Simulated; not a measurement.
## MnAlGe: parallel and opposed starts

Aim: find out whether MnAlGe carries moments, and which collinear order costs least.

Program: an electronic-structure code. Level of theory: PBEsol; plane-wave spin-polarised DFT, collinear, default PAW files, self-consistent single point. Results are calculated unless marked as measured.

Most raw output is cut from this account.

## 1. Set-up

It takes space group P4/nmm (No. 129, tetragonal). Conventional cell: a = 3.914 Å, b = 3.914 Å, c = 5.933 Å, α = 90.00°, β = 90.00°, γ = 90.00°. Nearest to Mn lie 4 Al at 2.54 Å and 4 Ge at 2.57 Å and 4 Mn at 2.77 Å. Nearest to Al lie 4 Mn at 2.54 Å and 5 Ge at 2.65 to 2.77 Å. Nearest to Ge lie 4 Mn at 2.57 Å and 5 Al at 2.65 to 2.77 Å. Farther neighbours are not listed.

## 2. Run 1 (ferro ++)

The first start has every moment pointing the same way.

input.yaml

```yaml
crystal:
  lattice:
    - [3.914, 0.0, 0.0]
    - [0.0, 3.914, 0.0]
    - [0.0, 0.0, 5.933]
  atoms:
    - { symbol: Mn, position: [0.0, 0.0, 0.0], spin: 3.5 }
    - { symbol: Mn, position: [0.5, 0.5, 0.0], spin: 3.5 }
    - { symbol: Al, position: [0.5, 0.0, 0.727] }
    - { symbol: Al, position: [0.0, 0.5, 0.273] }
    - { symbol: Ge, position: [0.5, 0.0, 0.28] }
    - { symbol: Ge, position: [0.0, 0.5, 0.72] }
magnetization:
  spin_polarized: true
kpoints:
  mp_grid: { grid: [10, 10, 6] }
hamiltonian:
  xc: pbesol
scf:
  occupations: { method: fermi_dirac, width: 0.1 }
  lower_state_search: "off"
checkpoint:
  write: ground.run
  compress: false
  write_wavefunctions: false
  write_every: 100000
```

The run is started by

```console
> dft run input.yaml --threads 4 --pin off --max-ram 15360MiB --backend cpu --events-out ev --progress --plain --runs-dir out
```

Elapsed: 13 s, on 4 threads of Arm Neoverse V1, shared host; peak memory 0.7 GiB; 51 s of CPU time.

Site moment by atom:

```tsv
atom	site moment (μB)
Mn1	1.76
Mn2	1.76
Al3	-0.02
Al4	-0.02
Ge5	-0.05
Ge6	-0.05
```

The run ends ferromagnetic, with moments up to 1.76 μB.

## 3. Start 2: antiferro +−

Opposed moments come next; the k mesh has the same density, so that energies compare.

input.yaml: that of step 2 with these lines changed.

```diff
@@ -7,3 +7,3 @@
     - { symbol: Mn, position: [0.0, 0.0, 0.0], spin: 3.5 }
-    - { symbol: Mn, position: [0.5, 0.5, 0.0], spin: 3.5 }
+    - { symbol: Mn, position: [0.5, 0.5, 0.0], spin: -3.5 }
     - { symbol: Al, position: [0.5, 0.0, 0.727] }
```

The job ended after 21 s (4 threads; peak memory 0.71 GiB).

Site moment by atom:

```tsv
atom	site moment (μB)
Mn1	1.99
Mn2	-1.99
Al3	0.00
Al4	0.00
Ge5	0.00
Ge6	0.00
```

The run ends antiferromagnetic, with moments up to 1.99 μB, 49.7 meV an atom above the first run in free energy.

## 4. Order 3, typed as antiferro q=(1/2,1/2,0) +−+−

Wavevectors q are in fractions of the reciprocal vectors of the first cell as typed.

This order needs a doubled cell of 12 atoms.

input.yaml, the sections that differ from step 3:

```yaml
crystal:
  lattice:
    - [7.828, 0.0, 0.0]
    - [3.914, 3.914, 0.0]
    - [0.0, 0.0, 5.933]
  atoms:
    - { symbol: Mn, position: [0.0, 0.0, 0.0], spin: 3.5 }
    - { symbol: Mn, position: [0.5, 0.0, 0.0], spin: -3.5 }
    - { symbol: Mn, position: [0.0, 0.5, 0.0], spin: 3.5 }
    - { symbol: Mn, position: [0.5, 0.5, 0.0], spin: -3.5 }
    - { symbol: Al, position: [0.25, 0.0, 0.727] }
    - { symbol: Al, position: [0.75, 0.0, 0.727] }
    - { symbol: Al, position: [0.75, 0.5, 0.273] }
    - { symbol: Al, position: [0.25, 0.5, 0.273] }
    - { symbol: Ge, position: [0.25, 0.0, 0.28] }
    - { symbol: Ge, position: [0.75, 0.0, 0.28] }
    - { symbol: Ge, position: [0.75, 0.5, 0.72] }
    - { symbol: Ge, position: [0.25, 0.5, 0.72] }
kpoints:
  mp_grid: { grid: [5, 10, 6] }
# magnetization, hamiltonian, scf, checkpoint: as in step 3
```

Run time: 26 s. Hardware: 4 threads; peak memory 1.6 GiB; 1.7 min of CPU time.

Site moment by atom:

```tsv
atom	site moment (μB)
Mn1	1.62
Mn2	-1.62
Mn3	1.62
Mn4	-1.62
Al5	0.00
Al6	0.00
Al7	0.00
Al8	0.00
Ge9	0.00
Ge10	0.00
Ge11	0.00
Ge12	0.00
```

The run ends antiferromagnetic, with moments up to 1.62 μB, 35.2 meV an atom above the first run in free energy.

## 5. Start 4: antiferro q=(0,1/2,1/2) +−+−

The density is converged from the given moments; the state reached depends on that start.

This order needs a doubled cell of 12 atoms.

This run holds the same structure in another cell (a 7.828 → 3.914 Å, b 5.535 → 7.828 Å, c 5.933 → 7.108 Å, α 90.0 → 56.6°, γ 45.0 → 90.0°).

input.yaml, the sections that differ from step 4:

```yaml
crystal:
  lattice:
    - [3.914, 0.0, 0.0]
    - [0.0, 7.828, 0.0]
    - [0.0, 3.914, 5.933]
  atoms:
    - { symbol: Mn, position: [0.0, 0.0, 0.0], spin: 3.5 }
    - { symbol: Mn, position: [0.0, 0.5, 0.0], spin: -3.5 }
    - { symbol: Mn, position: [0.5, 0.25, 0.0], spin: 3.5 }
    - { symbol: Mn, position: [0.5, 0.75, 0.0], spin: -3.5 }
    - { symbol: Al, position: [0.5, 0.6365, 0.727] }
    - { symbol: Al, position: [0.5, 0.1365, 0.727] }
    - { symbol: Al, position: [0.0, 0.1135, 0.273] }
    - { symbol: Al, position: [0.0, 0.6135, 0.273] }
    - { symbol: Ge, position: [0.5, 0.86, 0.28] }
    - { symbol: Ge, position: [0.5, 0.36, 0.28] }
    - { symbol: Ge, position: [0.0, 0.89, 0.72] }
    - { symbol: Ge, position: [0.0, 0.39, 0.72] }
kpoints:
  mp_grid: { grid: [9, 6, 6] }
# magnetization, hamiltonian, scf, checkpoint: as in step 4
```

Run time: 40 s. Hardware: 4 threads; peak memory 1.9 GiB.

The run ends antiferromagnetic, with moments up to 1.89 μB, 23.4 meV an atom above the first run in free energy.

## 6. Order 5, typed as antiferro q=(0,0,1/2) +−−+

A self-consistent run from these starting moments shows which magnetic state they lead to.

This order needs a doubled cell of 12 atoms.

This run holds the same structure in another cell (b 7.828 → 3.914 Å, c 7.108 → 11.866 Å, α 56.6 → 90.0°).

input.yaml, the sections that differ from step 5:

```yaml
crystal:
  lattice:
    - [3.914, 0.0, 0.0]
    - [0.0, 3.914, 0.0]
    - [0.0, 0.0, 11.866]
  atoms:
    - { symbol: Mn, position: [0.0, 0.0, 0.0], spin: 3.5 }
    - { symbol: Mn, position: [0.0, 0.0, 0.5], spin: -3.5 }
    - { symbol: Mn, position: [0.5, 0.5, 0.0], spin: -3.5 }
    - { symbol: Mn, position: [0.5, 0.5, 0.5], spin: 3.5 }
    - { symbol: Al, position: [0.5, 0.0, 0.3635] }
    - { symbol: Al, position: [0.5, 0.0, 0.8635] }
    - { symbol: Al, position: [0.0, 0.5, 0.1365] }
    - { symbol: Al, position: [0.0, 0.5, 0.6365] }
    - { symbol: Ge, position: [0.5, 0.0, 0.14] }
    - { symbol: Ge, position: [0.5, 0.0, 0.64] }
    - { symbol: Ge, position: [0.0, 0.5, 0.36] }
    - { symbol: Ge, position: [0.0, 0.5, 0.86] }
kpoints:
  mp_grid: { grid: [10, 10, 3] }
# magnetization, hamiltonian, scf, checkpoint: as in step 5
```

Elapsed: 15 s, on 4 threads; peak memory 1.1 GiB; 60 s of CPU time.

The run ends antiferromagnetic, with moments up to 1.82 μB, 62.3 meV an atom above the first run in free energy.

## 7. Run 6 (antiferro q=(0,1/2,0) +−+−)

This order needs a doubled cell of 12 atoms.

This run holds the same structure in another cell (b 3.914 → 7.828 Å, c 11.866 → 5.933 Å).

input.yaml, the sections that differ from step 6:

```yaml
crystal:
  lattice:
    - [3.914, 0.0, 0.0]
    - [0.0, 7.828, 0.0]
    - [0.0, 0.0, 5.933]
  atoms:
    - { symbol: Mn, position: [0.0, 0.0, 0.0], spin: 3.5 }
    - { symbol: Mn, position: [0.0, 0.5, 0.0], spin: -3.5 }
    - { symbol: Mn, position: [0.5, 0.25, 0.0], spin: 3.5 }
    - { symbol: Mn, position: [0.5, 0.75, 0.0], spin: -3.5 }
    - { symbol: Al, position: [0.5, 0.0, 0.727] }
    - { symbol: Al, position: [0.5, 0.5, 0.727] }
    - { symbol: Al, position: [0.0, 0.25, 0.273] }
    - { symbol: Al, position: [0.0, 0.75, 0.273] }
    - { symbol: Ge, position: [0.5, 0.0, 0.28] }
    - { symbol: Ge, position: [0.5, 0.5, 0.28] }
    - { symbol: Ge, position: [0.0, 0.25, 0.72] }
    - { symbol: Ge, position: [0.0, 0.75, 0.72] }
kpoints:
  mp_grid: { grid: [10, 5, 6] }
# magnetization, hamiltonian, scf, checkpoint: as in step 6
```

The job ended after 40 s (4 threads; peak memory 1.9 GiB; 2.6 min of CPU time).

The run ends antiferromagnetic, with moments up to 1.90 μB, 23.6 meV an atom above the first run in free energy.

## 8. Ranking

Lowest of the starts tried; no proof of the ground state. Ranking, by row:

```tsv
typed order	final state	order kept	energy over the lowest (meV an atom)	energy (meV a magnetic atom)	largest moment (μB)	net moment (μB a cell)	atoms
ferro ++	ferromagnetic	yes	0	0	1.756	3.469	6
antiferro q=(0,1/2,1/2) +-+-	antiferromagnetic	yes	23.42	70.26	1.892	0	12
antiferro q=(0,1/2,0) +-+-	antiferromagnetic	yes	23.62	70.88	1.9	0	12
antiferro q=(1/2,1/2,0) +-+-	antiferromagnetic	yes	35.22	105.7	1.622	0	12
antiferro +-	antiferromagnetic	yes	49.7	149.1	1.99	0	6
antiferro q=(0,0,1/2) +--+	antiferromagnetic	yes	62.32	187	1.821	0	12
```

## 9. Do the couplings give these energies?

Couplings from a run on the lowest state (constrained moments), the nearest shells, then any above a tenth of the largest J:

```tsv
pair	distance (Å)	mean J (meV)	range within the shell (meV)
Mn–Mn	2.77	5.42	0
Mn–Mn	3.91	3.06	0
Mn–Mn	5.54	-0.691	0
Mn–Mn	5.93	0.195	0
Mn–Mn	6.19	0.513	0
Mn–Mn	6.55	-0.429	0
Mn–Mn	7.11	0.797	0
Mn–Mn	7.83	-0.0498	0
```

With E = −Σ J e·e over ordered pairs, summed pair by pair out to 11.74 Å, the orders cost (meV a magnetic atom):

```tsv
typed order	self-consistent	from the couplings
ferro ++	0.0	0.0
antiferro q=(0,1/2,1/2) +-+-	70.3	36.4
antiferro q=(0,1/2,0) +-+-	70.9	37.9
antiferro q=(1/2,1/2,0) +-+-	105.7	60.6
antiferro +-	149.1	43.5
antiferro q=(0,0,1/2) +--+	187.0	67.1
```

## 10. Results

| Quantity | Value |
| --- | --- |
| lowest state found | ferromagnetic (typed ferro ++) |
| largest site moment in that state | 1.76 μB |
| net moment a cell in that state | 3.47 μB |
| next state | antiferromagnetic, 70.3 meV a magnetic atom higher |

In words: Of the runs that finished, the ferromagnetic state from the start «ferro ++» lies lowest, with moments up to 1.76 μB, 70 meV a magnetic atom below the next, an antiferromagnetic state. The couplings rank the orders otherwise than the self-consistent runs; why was not tested.

What this leaves open: The k meshes of the cells are not all equivalent, which blurs small differences. Only free energies at a smearing of 0.1 eV are compared; with states at the Fermi level the differences shift at zero width. Only 6 distinct end states were reached, which is no proof of the ground state: further patterns and wavevectors are not in the ranking. The cell is a database entry; whether it is the phase that this substance takes at low temperature was not checked, so the results belong to this structure alone. The program's own search for lower states was off in the run that this rests on.

[Logs and program files are shortened in this print: banners, set-up blocks, solver, clock and traceback lines can be left out without a mark of their own.]

[Logs are printed without paths, hosts, clocks, repeated set-up lines and the standing remarks that a program may print on its own settings, such as how far it seeks lower states.]

[Hosts, paths, dates, database ids (printed as entryN), source tags and the programs' standing remarks are cut or masked in the printed files.]

[Where a cell is said to come from a database of computed structures, the database is the Materials Project.]
